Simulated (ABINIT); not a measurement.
# Quasiparticle gap of NaHO (R3m) in ABINIT

How does a plane-wave GW calculation on NaHO (R3m) run from the first input to the gap?

Calculated with ABINIT 10.8.3; LDA and many-body steps on it, plane waves.

## Step 1: The structure

The structure is trigonal, space group R3m (No. 160). The conventional cell has a = 3.811 Å, b = 3.811 Å, c = 7.622 Å, α = 90.00°, β = 90.00°, γ = 120.00°. Na has 3 H at 2.26 Å and 6 O at 2.44 to 2.65 Å nearest. H has 1 O at 0.97 Å and 3 Na at 2.26 Å nearest. O has 1 H at 0.97 Å and 6 Na at 2.44 to 2.65 Å nearest. Farther neighbours and most contacts between anions are not listed.

The cell and positions are those that the Materials Project relaxed with its own functionals (PBE, PBE+U or r2SCAN), kept fixed.

## Step 2: Ground state

This step: ABINIT 10.8.3; DFT, LDA, plane waves, norm-conserving pseudopotentials.

The ground-state density comes first.

run.abi reads:

```
acell 3*1.0 Angstrom
rprim 
  1.905653384186 1.100229494321 2.540512334809
  -1.905653384186 1.100229494321 2.540512334809
  -0.000000000000 -2.200458988704 2.540512334782
ntypat 3
znucl 11 1 8
natom 3
typat 1 2 3
xred 
  0.014030000000 0.014030000000 0.014030000000
  0.613306000000 0.613306000000 0.613306000000
  0.485869000000 0.485869000000 0.485869000000
pp_dirpath "pseudos"
pseudos "Na.upf, H.upf, O.upf"
ecut 38
ngkpt 6 6 6
nshiftk 1
shiftk 0 0 0
kptopt 1
chksymbreak 0
nband 13
occopt 1
tolvrs 1e-10
nstep 60
prtwf 0
optforces 0
optstress 0
indata_prefix "in"
outdata_prefix "out"
tmpdata_prefix "tmp"
```

Launch:

```
$ OMP_NUM_THREADS=1 mpirun -n 4 abinit run.abi > log
```

Numbers of over 12 decimals in the logs are rounded to 6 here.

Log:

```text
.Version 10.8.3 of ABINIT. v10.8.2 released Aug 2026.

 Symmetries : space group R3 m (#160); Bravais hR (rhombohedral)
================================================================================
 Values of the parameters that define the memory need of the present run
     intxc =       0    ionmov =       0      iscf =       7    lmnmax =       5
     lnmax =       5     mgfft =      36  mpssoang =       3    mqgrid =    3001
     natom =       3  nloc_mem =       1    nspden =       1   nspinor =       1
    nsppol =       1      nsym =       6    n1xccc =    2501    ntypat =       3
    occopt =       1   xclevel =       1
-    mband =          13        mffmem =           1         mkmem =           8
       mpw =        2432          nfft =       46656          nkpt =          32
================================================================================
  Rough estimation (10% accuracy) of disk space for files :
================================================================================

--------------------------------------------------------------------------------
------------- Echo of variables that govern the present computation ------------
--------------------------------------------------------------------------------
 -outvars: echo values of preprocessed input variables --------
            acell      1.8897261259E+00  1.8897261259E+00  1.8897261259E+00 Bohr

      chksymbreak           0
             ecut      3.80000000E+01 Hartree
-          fftalg         312

              ixc       -1012
              kpt      0.00000000E+00  0.00000000E+00  0.00000000E+00
                       1.66666667E-01  0.00000000E+00  0.00000000E+00
                       3.33333333E-01  0.00000000E+00  0.00000000E+00
                       5.00000000E-01  0.00000000E+00  0.00000000E+00
                       1.66666667E-01  1.66666667E-01  0.00000000E+00
                       3.33333333E-01  1.66666667E-01  0.00000000E+00
                       5.00000000E-01  1.66666667E-01  0.00000000E+00
                      -3.33333333E-01  1.66666667E-01  0.00000000E+00
                      -1.66666667E-01  1.66666667E-01  0.00000000E+00
   [... 21 further rows ...]
                      -3.33333333E-01  5.00000000E-01  3.33333333E-01
                       5.00000000E-01  5.00000000E-01  5.00000000E-01
         kptrlatt        6    0    0      0    6    0      0    0    6
          kptrlen      3.81080512E+01
P           mkmem           8
            natom           3
            nband          13
            ngfft          36      36      36
             nkpt          32
            nstep          60
             nsym           6
           ntypat           3
              occ      2.000000  2.000000  2.000000  2.000000  2.000000  2.000000
                       2.000000  2.000000  0.000000  0.000000  0.000000  0.000000
                       0.000000
        optforces           0
        optstress           0
            prtwf           0
            rprim      1.9056533842E+00  1.1002294943E+00  2.5405123348E+00
[...]
spgroup         160

           tolvrs      1.00000000E-10

             xred      1.4030000000E-02  1.4030000000E-02  1.4030000000E-02
[...]
znucl       11.00000    1.00000    8.00000

================================================================================

 chkinp: Checking input parameters for consistency.

================================================================================
== DATASET  1 ==================================================================
-   mpi_nproc: 4, omp_nthreads: 1 (-1 if OMP is not activated)

--- !DatasetInfo
iteration_state: {dtset: 1, }
dimensions: {natom: 3, nkpt: 32, mband: 13, nsppol: 1, nspinor: 1, nspden: 1, mpw: 2432, }
cutoff_energies: {ecut:  38.0, pawecutdg:  -1.0, }
electrons: {nelect:   1.60000000E+01, charge:   0.00000000E+00, occopt:   1.00000000E+00, tsmear:   1.00000000E-02, }

 Real(R)+Recip(G) space primitive vectors, cartesian coordinates (Bohr,Bohr^-1):
 R(1)=  3.6011630  2.0791324  4.8008725  G(1)=  0.1388440  0.0801616  0.0694318
 R(2)= -3.6011630  2.0791324  4.8008725  G(2)= -0.1388440  0.0801616  0.0694318
 R(3)=  0.0000000 -4.1582648  4.8008725  G(3)=  0.0000000 -0.1603233  0.0694318
 Unit cell volume ucvol=  2.1567329E+02 bohr^3
 Angles (23,13,12)=  6.90815328E+01  6.90815328E+01  6.90815328E+01 degrees

 getcut: wavevector=  0.0000  0.0000  0.0000  ngfft=  36  36  36
         ecut(hartree)=     38.000   => boxcut(ratio)=   2.04363

--- Pseudopotential description ------------------------------------------------
- Na Generated using ONCVPSP code by D. R. Hamann
- 11.00000   9.00000  180309                  znucl, zion, pspdat
12 -1012 1 -1 1968                            pspcod,pspxc,lmax,lloc,mmax
     nproj     2     2     0
  pspatm : epsatm=    9.37365322
         --- l  ekb(1:nproj) -->
[...]
pspatm: atomic psp has been read  and splines computed

- H Generated using ONCVPSP code by D. R. Hamann
-  1.00000   1.00000  180309                  znucl, zion, pspdat
12 -1012 1 -1 1180                            pspcod,pspxc,lmax,lloc,mmax
     nproj     2     1     0
  pspatm : epsatm=    0.35439867
         --- l  ekb(1:nproj) -->
[...]
1   -0.275071
 pspatm: atomic psp has been read  and splines computed

- O Generated using ONCVPSP code by D. R. Hamann
-  8.00000   6.00000  201201                  znucl, zion, pspdat
12 -1012 2 -1 926                             pspcod,pspxc,lmax,lloc,mmax
     nproj     2     2     1
  pspatm : epsatm=    6.27558587
         --- l  ekb(1:nproj) -->
[...]
2   -1.033686
 pspatm: atomic psp has been read  and splines computed

   2.56058204E+02                                ecore*ucvol(ha*bohr**3)
--------------------------------------------------------------------------------

_setup2: Arith. and geom. avg. npw (full set) are    2412.560    2412.546

================================================================================

--- !BeginCycle
iteration_state: {dtset: 1, }
solver: {iscf: 7, nstep: 60, nline: 4, wfoptalg: 0, }
tolerances: {tolvrs: 1.00E-10, }

     iter   Etot(hartree)      deltaE(h)  residm     vres2
 ETOT  1  -62.606052113920    -6.261E+01 6.686E-02 5.255E+02
 ETOT  2  -62.563025706743     4.303E-02 4.355E-03 5.803E+02
 ETOT  3  -62.752312079257    -1.893E-01 5.190E-03 2.018E+01
 ETOT  4  -62.757293969079    -4.982E-03 7.267E-04 3.498E-01
 ETOT  5  -62.757392883354    -9.891E-05 1.499E-04 7.929E-03
 ETOT  6  -62.757394711601    -1.828E-06 1.323E-04 4.952E-04
 ETOT  7  -62.757394825573    -1.140E-07 2.041E-05 1.016E-05
 ETOT  8  -62.757394828566    -2.993E-09 5.722E-05 1.195E-06
 ETOT  9  -62.757394828776    -2.102E-10 1.377E-05 1.459E-07
 ETOT 10  -62.757394828815    -3.894E-11 3.740E-05 4.435E-10
 ETOT 11  -62.757394828814     4.263E-13 8.897E-06 1.832E-11

 At SCF step   11       vres2   =  1.83E-11 < tolvrs=  1.00E-10 =>converged.

--- !ResultsGS
iteration_state: {dtset: 1, }
comment   : Summary of ground state results
lattice_vectors:
- [  3.6011630,   2.0791324,   4.8008725, ]
- [ -3.6011630,   2.0791324,   4.8008725, ]
- [ -0.0000000,  -4.1582648,   4.8008725, ]
lattice_lengths: [   6.35134,    6.35134,    6.35134, ]
lattice_angles: [ 69.082,  69.082,  69.082, ] # degrees, (23, 13, 12)
lattice_volume:   2.1567329E+02
convergence: {deltae:  4.263E-13, res2:  1.832E-11, residm:  8.897E-06, diffor:  0.000E+00, }
etotal    :  -6.27573948E+01
entropy   :   0.00000000E+00
fermie    :  -2.58065891E-02
cartesian_stress_tensor: null
pressure_GPa: null
xred      :
- [  1.4030E-02,   1.4030E-02,   1.4030E-02, Na]
- [  6.1331E-01,   6.1331E-01,   6.1331E-01,  H]
- [  4.8587E-01,   4.8587E-01,   4.8587E-01,  O]
cartesian_forces: null
force_length_stats: {min: null, max: null, mean: null, }

 Integrated electronic density in atomic spheres:
 ------------------------------------------------
 Atom  Sphere_radius  Integrated_density
[...]
2        2.00000          3.45849196
    3        2.00000          6.26160972
================================================================================

 ----iterations are completed or convergence reached----

 Mean square residual over all n,k,spin=   22.603E-09; max=  88.970E-07
 reduced coordinates (array xred) for    3 atoms
       0.014030000000      0.014030000000      0.014030000000
       0.613306000000      0.613306000000      0.613306000000
       0.485869000000      0.485869000000      0.485869000000
 rms dE/dt=  0.0000E+00; max dE/dt=  0.0000E+00; dE/dt below (all hartree)
    1       0.000000000000      0.000000000000      0.000000000000
    2       0.000000000000      0.000000000000      0.000000000000
    3       0.000000000000      0.000000000000      0.000000000000

 cartesian coordinates (angstrom) at end:
    1     -0.000000    -8.7e-13     0.106930
    2     -0.000000    -3.803e-11     4.674334
    3      0.000000    -3.012e-11     3.703069
 length scales=  1.889726125908  1.889726125908  1.889726125908 bohr
              =  1.000000000000  1.000000000000  1.000000000000 angstroms
 prteigrs : about to open file out_EIG
 Fermi (or HOMO) energy (hartree) =  -0.02581   Average Vxc (hartree)=  -0.34463
 Eigenvalues (hartree) for nkpt=  32  k points:
 kpt#   1, nband= 13, wtk=  0.00463, kpt=  0.0000  0.0000  0.0000 (reduced coord)
  -1.81051   -0.79962   -0.79962   -0.79887   -0.64460   -0.14598   -0.02581   -0.02581
   0.08719    0.44655    0.44655    0.45892    0.59542
 prteigrs : prtvol=0 or 1, do not print more k-points.

--- !EnergyTerms
iteration_state     : {dtset: 1, }
comment             : Components of total free energy in Hartree
kinetic             :  3.93727083942869E+01
hartree             :  2.14289203036214E+01
xc                  : -1.11610480363769E+01
Ewald energy        : -3.50023687077107E+01
psp_core            :  1.18725044553428E+00
local_psp           : -6.09528000717951E+01
non_local_psp       : -1.76300571563742E+01
total_energy        : -6.27573948288145E+01
total_energy_eV     : -1.70771571047840E+03
band_energy         : -1.02548928020765E+01

== END DATASET(S) ==============================================================
================================================================================

 -outvars: echo values of variables after computation  --------
           etotal     -6.2757394829E+01
            nband          13
             nkpt          32
          spgroup         160
 [... the other variables as echoed above ...]

 Calculation completed.
```

Elapsed: 7.8 s, on 4 MPI ranks of Arm Neoverse V2, shared host; peak memory 0.28 GiB; 31 s of CPU time.

Numbers from this step:

* total energy: -1707.7157 eV
* gap: 3.075 eV
* k of the valence top: 0, 0, 0
* k of the conduction bottom: 0, 0, 0
* least direct gap: 3.075 eV

The gap is direct, at Γ.

[end of part 1 of 3]

[Paths, hosts, dates, memory and timing lines, banners, echoed tables and standing remarks are left out of the program output.]

[Logs are printed without paths, hosts, clocks, repeated set-up lines and the standing remarks that a program may print on its own settings, such as how far it seeks lower states.]

[Runs of the session that timed out or met a known fault of the program may be left out.]

[Hosts, paths, dates, database ids (printed as entryN), source tags and the programs' standing remarks are cut or masked in the printed files.]

[G0W0 gaps are taken among the corrected bands and points alone; a level outside them can change the order at an edge.]

[Where the unnamed code stands beside ABINIT at settings called matched, ABINIT's density can come from a denser mesh and the files from another edition; pairs whose starting gaps differed by over 0.03 eV were left out, so agreement reads better than it is.]
